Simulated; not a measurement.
## Where Sb_N puts its levels in the gap of AlN (P6_3mc)

Wanted: the transition levels of a substitutional impurity in AlN (P6_3mc), from a cell of 72 host atoms with 1 N taken out and 1 Sb put in.

Main program and level: unnamed code; place-levels on r2SCAN runs: charge-transition levels and formation energies with image-charge correction and potential alignment at the atomic sites; PAW set soft_1.

## Step 1: The starting structure

The cell holds 72 atoms: 36 Al, 35 N and 1 Sb. Its edges and angles: a = 9.320 Å, b = 9.320 Å, c = 9.956 Å, α = 90.0°, β = 90.0°, γ = 120.0°. It derives from AlN (space group P6_3mc). Nearest the centre at fractional (0.556, 0.444, 0.440): Sb35 at 0.00 Å, Al26 at 1.89 Å, Al58 at 1.89 Å, Al34 at 1.89 Å, Al33 at 1.90 Å, N28 at 3.07 Å, N32 at 3.07 Å, N60 at 3.07 Å.

Structure file:

```xyz
72
Lattice="9.3196 0.0000 0.0000 -4.6598 8.0710 0.0000 0.0000 0.0000 9.9565" Properties=species:S:1:pos:R:3 pbc="T T T"
Al    1.5533    0.8968    2.4852
Al    0.0000    1.7936    4.9743
N     1.5533    0.8968    4.3848
N     0.0000    1.7936    1.8957
Al    1.5533    0.8968    7.4634
Al    0.0000    1.7936    9.9525
N     1.5533    0.8968    9.3631
N     0.0000    1.7936    6.8739
Al    0.0000    3.5871    2.4852
Al   -1.5533    4.4839    4.9743
N     0.0000    3.5871    4.3848
N    -1.5533    4.4839    1.8957
Al    0.0000    3.5871    7.4634
Al   -1.5533    4.4839    9.9525
N     0.0000    3.5871    9.3631
N    -1.5533    4.4839    6.8739
Al   -1.5533    6.2774    2.4852
Al   -3.1065    7.1742    4.9743
N    -1.5533    6.2774    4.3848
N    -3.1065    7.1742    1.8957
Al   -1.5533    6.2774    7.4634
Al   -3.1065    7.1742    9.9525
N    -1.5533    6.2774    9.3631
N    -3.1065    7.1742    6.8739
Al    4.6598    0.8968    2.4852
Al    3.1065    1.7936    4.9743
N     4.6598    0.8968    4.3848
N     3.1065    1.7936    1.8957
Al    4.6598    0.8968    7.4634
Al    3.1065    1.7936    9.9525
N     4.6598    0.8968    9.3631
N     3.1065    1.7936    6.8739
Al    3.1065    3.5871    2.4852
Al    1.5533    4.4839    4.9743
Sb    3.1065    3.5871    4.3848
N     1.5533    4.4839    1.8957
Al    3.1065    3.5871    7.4634
Al    1.5533    4.4839    9.9525
N     3.1065    3.5871    9.3631
N     1.5533    4.4839    6.8739
Al    1.5533    6.2774    2.4852
Al    0.0000    7.1742    4.9743
N     1.5533    6.2774    4.3848
N     0.0000    7.1742    1.8957
Al    1.5533    6.2774    7.4634
Al    0.0000    7.1742    9.9525
N     1.5533    6.2774    9.3631
N     0.0000    7.1742    6.8739
Al    7.7663    0.8968    2.4852
Al    6.2130    1.7936    4.9743
N     7.7663    0.8968    4.3848
N     6.2130    1.7936    1.8957
Al    7.7663    0.8968    7.4634
Al    6.2130    1.7936    9.9525
N     7.7663    0.8968    9.3631
N     6.2130    1.7936    6.8739
Al    6.2130    3.5871    2.4852
Al    4.6598    4.4839    4.9743
N     6.2130    3.5871    4.3848
N     4.6598    4.4839    1.8957
Al    6.2130    3.5871    7.4634
Al    4.6598    4.4839    9.9525
N     6.2130    3.5871    9.3631
N     4.6598    4.4839    6.8739
Al    4.6598    6.2774    2.4852
Al    3.1065    7.1742    4.9743
N     4.6598    6.2774    4.3848
N     3.1065    7.1742    1.8957
Al    4.6598    6.2774    7.4634
Al    3.1065    7.1742    9.9525
N     4.6598    6.2774    9.3631
N     3.1065    7.1742    6.8739
```

Screening for the image-charge correction: ε∞ = (4.49, 4.49, 4.72), ε0 = (8.15, 8.15, 9.65), computed on the host (DFPT, PBEsol, on the r2SCAN cell), and a cell off the functional's own equilibrium shifts the ionic part.

The cell's shortest repeat is 9.3 Å.

## Step 2: Charge states

Levels follow from differences of total energies between charge states, each relaxed by itself.

Random displacements of about 0.05 Å break the site symmetry at the start, so that the relaxation can reach a distorted minimum if there is one. Forces are taken at one point at (¼, ¼, ¼). The cell holds 1 electron more than the neutral one, with a uniform background that keeps it neutral on the whole. The electron count is odd, so at least one spin is unpaired; this run locks the moment at 1 μB.

The sampling was tested on the host first: at the k-points planned (1x1x1 shifted 0.25 0.25 0.25) its energy lies -0.014 eV an atom from the dense-mesh value, under the bound of 0.02 eV set for this test; that bounds the host's error, not the defect's.

One of the inputs; charge, spin and start change from state to state.

Contents of qm1_M1.relax/input.yaml:

```yaml
crystal:
  lattice:
    - [3.10652185, 3.0e-08, 0.0]
    - [-1.55326095, 2.69032682, 0.0]
    - [0.0, 0.0, 4.97823886]
  atoms:
    - { symbol: Al, position: [0.66666667, 0.33333333, 0.49920333] }
    - { symbol: Al, position: [0.33333333, 0.66666667, 0.99920333] }
    - { symbol: "N", position: [0.66666667, 0.33333333, 0.88079667] }
    - { symbol: "N", position: [0.33333333, 0.66666667, 0.38079667] }
  supercell: [3, 3, 2]
  defects: [{ substitution: { at: 34, symbol: Sb } }]
total_charge: -1
basis:
  ecutwfc: 500
  xc_grid: 2
hamiltonian:
  xc: r2scan
  pseudopotentials: { kind: paw, paw: { folder: soft_1 } }
kpoints:
  mp_grid: { grid: [1, 1, 1], shift: [0.25, 0.25, 0.25] }
magnetization:
  spin_polarized: true
  initial_magnetization: 1
  spin_locking: { lock_magnetization: hard }
scf:
  occupations: { method: fixed }
  max_iter: 60
output:
  forces: true
  charged_corrections: { epsilon: [4.49, 4.49, 4.72], static_epsilon: [8.15, 8.15, 9.65] }
relax:
  f_tol: 0.02
  max_steps: 80
  random_displacement: { amplitude: 0.05, seed: 8185 }
checkpoint:
  write: "../qm1_M1.relax.run"
  compress: false
  write_wavefunctions: true
  write_every: 100000
```

Run with:

```bash
$ dft run input.yaml --threads 4 --pin off --max-ram 7536MiB --backend cpu --events-out ev --progress --plain --runs-dir out
```

The relaxed structure is kept and the sampling changed to a 2×2×2 shifted mesh.

The run of this state that the levels use, under r2SCAN:

Contents of qm1_M1.point/input.yaml:

```yaml
crystal:
  checkpoint: "../qm1_M1.relax.run"
  host: checkpoint
total_charge: -1
basis:
  ecutwfc: 500
  xc_grid: 2
hamiltonian:
  xc: r2scan
  pseudopotentials: { kind: paw, paw: { folder: soft_1 } }
kpoints:
  mp_grid: { grid: [2, 2, 2], shift: [0.5, 0.5, 0.5] }
magnetization:
  spin_polarized: true
  initial_magnetization: 1
  spin_locking: { lock_magnetization: hard }
scf:
  occupations: { method: fermi_dirac, width: 0.01 }
  max_iter: 60
output:
  forces: true
  eigenvalues: true
  charged_corrections:
    epsilon: [4.49, 4.49, 4.72]
    static_epsilon: [8.15, 8.15, 9.65]
    defect_position: [0.555556, 0.444444, 0.440398]
  eigenstates: { localisation: true }
  populations: true
  efg: {}
  band_densities: [{ bands: [v1, v1] }, { bands: [c1, c1] }]
  write_density: true
  write_potential: true
  volumetric_format: npy
checkpoint:
  read: "../qm1_M1.relax.run"
  write: "../qm1_M1.point.run"
  compress: false
  write_wavefunctions: false
  write_every: 100000
```

Relaxations under r2SCAN at one point at (¼, ¼, ¼); times on 4 threads of Arm Neoverse V2, shared host:

| charge | moment (μB) | occupations | outcome | steps | largest displacement against the far atoms (Å) | time |
| --- | --- | --- | --- | --- | --- | --- |
| −1 | 1 | fixed | converged | 8 | 0.57 | 4 min |
| 0 | 0 | fixed | converged | 8 | 0.66 | 99 s |
| +1 | 1 | fixed | converged | 10 | 0.78 | 5.5 min |

Single points under r2SCAN at a 2×2×2 shifted mesh; times on 4 threads of Arm Neoverse V2, shared host:

| charge | moment (μB) | occupations | outcome | time |
| --- | --- | --- | --- | --- |
| −1 | 1 | fermi-dirac | converged | 2.8 min |
| 0 | 0 | fermi-dirac | converged | 78 s |
| +1 | 1 | fermi-dirac | converged | 3.8 min |

Distances (Å) from Sb35 to the nearest atoms after relaxation with r2SCAN:

| charge | moment (μB) | 1. | 2. | 3. | 4. | 5. | 6. |
| --- | --- | --- | --- | --- | --- | --- | --- |
| −1 | 1 | Al 2.34 | Al 2.35 | Al 2.39 | Al 2.40 | Al 3.07 | N 3.11 |
| 0 | 0 | Al 2.33 | Al 2.33 | Al 2.33 | Al 2.40 | N 3.13 | N 3.13 |
| +1 | 1 | Al 2.38 | Al 2.38 | Al 2.40 | Al 2.43 | N 2.99 | N 3.09 |

## Step 3: Placing the levels, r2SCAN

A charged cell interacts with its images and the background, and its potential has another zero than the host's. place-levels removes the first by a point-charge model, screened by the static dielectric constant since the ions have relaxed around the charge, and the second by comparing potentials at atoms far from the defect.

The host is a run of the defect-free crystal in the same cutoffs, grids and k-points, so that basis and sampling errors cancel in part in the differences. The host is run in a cell of 8 atoms on a matching mesh. Its band edges are searched through the zone by a band path, so the gap is smaller than, or equal to, that on the mesh. Chemical potentials are energies per atom of N (N2 molecule) and Sb (A7 rhombohedral), run with the same functional and cutoff.

Contents of levels.point.yaml:

```yaml
host:
  run: host.point.run
states: [qm1_M1.point.run, q0.point.run, qp1_M1.point.run]
geometry_from:
  qm1_M1.point.run: qm1_M1.relax.run
  q0.point.run: q0.relax.run
  qp1_M1.point.run: qp1_M1.relax.run
  host.point.run: host.relax.run
chemical_potentials:
  "N":
    energy: -384.814403
    dataset: "<sha256 of the dataset>"
  Sb:
    energy: -6499.197686
    dataset: <sha256 of the dataset>
epsilon: [4.49, 4.49, 4.72]
static_epsilon: [8.15, 8.15, 9.65]
vertical:
  - { from: qm1_M1.point.run, to: qm1_M1.point_neutral.run }
  - { from: qp1_M1.point.run, to: qp1_M1.point_neutral.run }
```

Run with:

```bash
$ dft place-levels levels.point.yaml -- --threads 4 --pin off --max-ram 7536MiB
```

Numbers of over 12 decimals in the logs are rounded to 6 here.

What it wrote:

```text
[... repeated set-up lines and file paths are left out, and long positions are rounded to six places ...]
(+1/0) 1.493 eV above the valence edge, 3.385 eV under the conduction edge
(0/-1) 4.705 eV above the valence edge, 0.173 eV under the conduction edge
formation energy of charge +1: +8.599 eV with the Fermi level at the valence edge
formation energy of charge 0: +10.092 eV with the Fermi level at the valence edge
formation energy of charge -1: +14.796 eV with the Fermi level at the valence edge
vertical -1 to 0: no energy, since no alignment is typed
  the change from vertical[0].from (qm1_M1.point.run) to vertical[0].to (qm1_M1.point_neutral.run): by its potential at epsilon [4.49, 4.49, 4.72] it stands at 0.991 0.669 0.526, with an rms radius of about 1.6 Å (1.0 1.0 0.8 Å across the planes of the cell's [...]
vertical +1 to 0: no energy, since no alignment is typed
  the change from vertical[1].from (qp1_M1.point.run) to vertical[1].to (qp1_M1.point_neutral.run): by its potential at epsilon [4.49, 4.49, 4.72] it stands at 0.536 0.463 0.434, with an rms radius of about 1.2 Å (0.8 0.8 0.5 Å across the planes of the cell's [...]
  edges by r2scan, gap 4.878 eV; the host is sampled to repeats of 18.64 Å
  the defect's cells are sampled to repeats of 18.64 Å, like sampling
  charge +1: -39538.2144 eV with its correction of +0.623 eV, at epsilon [8.15, 8.15, 9.65], aligned at sites: +0.3600 eV, mean over 33 atomic sites at or beyond 4.66 Å from the host's site at [0.5554, 0.4446, 0.4403] by the defect at [0.5556, 0.4444, [...]
  charge 0: +0.000 eV for its dipole among its images, +0.051 omitted
  charge -1: -39518.1809 eV with its correction of -0.207 eV, at epsilon [8.15, 8.15, 9.65], aligned at sites: +0.4701 eV, mean over 33 atomic sites at or beyond 4.66 Å from the host's site at [0.5554, 0.4446, 0.4403] by the defect at [0.5556, 0.4444, [...]
  of states[2] (qp1_M1.point.run): the far atoms show a dipole or second moment of the defect's charge, for which the correction takes or leaves out 0.094 eV: further moments aren't read, and the relaxed atoms' own pattern can pass for one, so compare a [...]
  of states[1] (q0.point.run): the far atoms show a dipole or second moment of the defect's charge, for which the correction takes or leaves out 0.051 eV: further moments aren't read, and the relaxed atoms' own pattern can pass for one, so compare a larger [...]
  of states[0] (qm1_M1.point.run): its alignment with the host at atomic sites is doubtful: the mean over the far sites moves by +0.0826 eV from their farther parts to their nearer, more than 0.05 eV. [...]
  of vertical[0].from (qm1_M1.point.run): its displacements don't fall off away from the defect: farther atoms stand 0.038 Å off the host's places. [...]
  of vertical[0].to (qm1_M1.point_neutral.run): its displacements don't fall off away from the defect: farther atoms stand 0.038 Å off the host's places. [...]
  of vertical[1].from (qp1_M1.point.run): its displacements don't fall off away from the defect: farther atoms stand 0.043 Å off the host's places. [...]
  of vertical[1].to (qp1_M1.point_neutral.run): its displacements don't fall off away from the defect: farther atoms stand 0.043 Å off the host's places. [...]
```

The job ended after 0.32 s (4 threads of Arm Neoverse V2, shared host).

Levels between the charges placed, in eV above the valence top:

|  | gap (eV) | (+1/0) | (0/−1) |
| --- | --- | --- | --- |
| r2SCAN | 4.88 | 1.49 | 4.70 |

Corrections by state:

| charge | moment (μB) | image terms and alignment (eV) | band filling (eV) | ε used | over the lowest of its charge, as the program ranks them, band filling apart (eV) |
| --- | --- | --- | --- | --- | --- |
| +1 | 1.0 | 0.623 | - | principal values (8.15, 8.15, 9.65) | 0.000 |
| 0 | 0.0 | 0.000 | - | - | 0.000 |
| −1 | 1.0 | -0.207 | - | principal values (8.15, 8.15, 9.65) | 0.000 |

The charged structures listed were also run neutral, and place-levels reads from each pair, by the potential or the spins, how wide the charge is by which they differ; that can be the carrier of either run.

| charge | rms radius (Å) | spread where it is widest against the cell (Å) | wide from (Å) | reading |
| --- | --- | --- | --- | --- |
| +1 | 1.2 | 0.77 | 1.40 | narrow |
| −1 | 1.6 | 1.03 | 1.40 | narrow |

The neutral runs of these pairs need not share the spin of the lowest neutral state, and very wide values only mean spread over the cell.

From the program's caveats on the states, each cut to its opening words:

- charge +1 (1 μB): the far atoms show a dipole or second moment of the defect's charge, for which the correction takes or leaves out 0.094 eV: further moments aren't read, and [...]
- charge +1 (1 μB): its displacements don't fall off away from the defect: farther atoms stand 0.043 Å off the host's places
- charge +1 (1 μB), −1 (1 μB): flagged: stability check not made
- charge 0: the far atoms show a dipole or second moment of the defect's charge, for which the correction takes or leaves out 0.051 eV: further moments aren't read, and [...]
- charge 0: its displacements don't fall off away from the defect: farther atoms stand 0.042 Å off the host's places
- charge −1 (1 μB): its alignment with the host at atomic sites is doubtful: the mean over the far sites moves by +0.0826 eV from their farther parts to their nearer, more than [...]
- charge −1 (1 μB): its sublattices stand up to 0.0118 Å off the host's, which by the two runs' forces adds about +0.01 eV to its energy against the host's, and moves the band [...]
- charge −1 (1 μB): its displacements don't fall off away from the defect: farther atoms stand 0.038 Å off the host's places

Chemical potentials of the elements' reference phases, run alike. Formation energies (elemental references), with the Fermi level at the valence top and at the conduction bottom (gap 4.88 eV):

| charge | at valence top (eV) | at conduction bottom (eV) | correction included (eV) |
| --- | --- | --- | --- |
| +1 | 8.60 | 13.48 | 0.62 |
| 0 | 10.09 | 10.09 | 0.00 |
| −1 | 14.80 | 9.92 | -0.21 |

| Fermi level (eV) | lowest formation energy (eV) |
| --- | --- |
| 0.00 | 8.60 |
| 0.44 | 9.04 |
| 0.89 | 9.49 |
| 1.33 | 9.93 |
| 1.77 | 10.09 |
| 2.22 | 10.09 |
| 2.66 | 10.09 |
| 3.11 | 10.09 |
| 3.55 | 10.09 |
| 3.99 | 10.09 |
| 4.43 | 10.09 |
| 4.88 | 9.92 |

## Step 4: The same at the relaxations' own k-points

The relaxations' own energies give the levels at their sampling, for comparison.

Contents of levels.relax_mesh.yaml:

```yaml
host:
  run: host.relax.run
states: [qm1_M1.relax.run, q0.relax.run, qp1_M1.relax.run]
chemical_potentials:
  "N":
    energy: -384.814403
    dataset: "<sha256 of the dataset>"
  Sb:
    energy: -6499.197686
    dataset: <sha256 of the dataset>
```

Run with:

```bash
$ dft place-levels levels.relax_mesh.yaml -- --threads 4 --pin off --max-ram 7536MiB
```

What it wrote:

```text
(+1/0) 1.517 eV above the valence edge, 3.369 eV under the conduction edge
(0/-1) 4.746 eV above the valence edge, 0.140 eV under the conduction edge
formation energy of charge +1: +8.481 eV with the Fermi level at the valence edge
formation energy of charge 0: +9.998 eV with the Fermi level at the valence edge
formation energy of charge -1: +14.744 eV with the Fermi level at the valence edge
  edges by r2scan, gap 4.886 eV; the host is sampled to repeats of 13.64 Å
[... the lines on each state left out ...]
```

It took 0.11 s on 4 threads.

Levels between neighbouring charges, in eV above the valence top:

|  | gap (eV) | (+1/0) | (0/−1) |
| --- | --- | --- | --- |
| one point at (¼, ¼, ¼) | 4.89 | 1.52 | 4.75 |
| a 2×2×2 shifted mesh | 4.88 | 1.49 | 4.70 |

Going from one point at (¼, ¼, ¼) to a 2×2×2 shifted mesh moves the levels that carry no band-filling term by up to 0.04 eV and formation energies against the elements by up to 0.12 eV.

## Step 5: Summary of results

```yaml
gap_of_the_host: 4.88 eV (r2SCAN)
level_plus_1_over_0: 1.49 eV above the valence top
level_0_minus_1: 4.70 eV above the valence top
lowest_of_the_charges_placed_just_above_the_valence_top_0p02_ev: +1
lowest_of_the_charges_placed_just_below_the_conduction_bottom_0p02_ev: −1
lowest_formation_energy_at_mid_gap_of_the_charges_run_elemental_references: 10.09 eV
```

Of the charges placed (−1, 0 and +1), the lowest changes at 1.49 eV (+1/0) and 4.70 eV (0/−1) above the valence top, in a gap of 4.88 eV. (0/−1) lies nearer to a band edge than the share of the finite-size correction in it (0.21 eV), and that correction holds for a localised charge alone. Charges above +1 and below −1 were not placed, so these runs say nothing of levels that involve them. States placed: +1 at 1 μB; 0 at 0 μB; −1 at 1 μB. Other spin states or structures, where not listed, weren't placed. Sb is taken at its element; compounds, which aren't counted here, bound the chemical potentials and would shift these formation energies. Going from one point at (¼, ¼, ¼) to a 2×2×2 shifted mesh moves the levels that carry no band-filling term by up to 0.04 eV and formation energies against the elements by up to 0.12 eV. The program doubts the alignment of potentials for at least one state, a sign that the cell is small. What this leaves open: r2SCAN makes the gap too small and tends to spread out bound carriers; where a gas molecule sets a chemical potential or the host's formation energy, its binding is uncorrected; spin–orbit coupling, which can matter with heavy atoms, is left out; force components of up to 0.12 eV/Å remain in a run at the final settings.

[Logs are printed without paths, hosts, clocks, repeated set-up lines and the standing remarks that a program may print on its own settings, such as how far it seeks lower states.]

[Hosts, paths, dates, database ids (printed as entryN), source tags and the programs' standing remarks are cut or masked in the printed files.]

[Where a table of states has a column of steps, it counts the stored structures, which are thinned; the runs took as many ionic steps or more.]

[A defect's name tells the site on which it was built; relaxed atoms can leave that site.]

[For some hosts the program warned that the k-mesh of the response run may be too coarse for force constants and the static dielectric constant; such warnings are not shown here.]
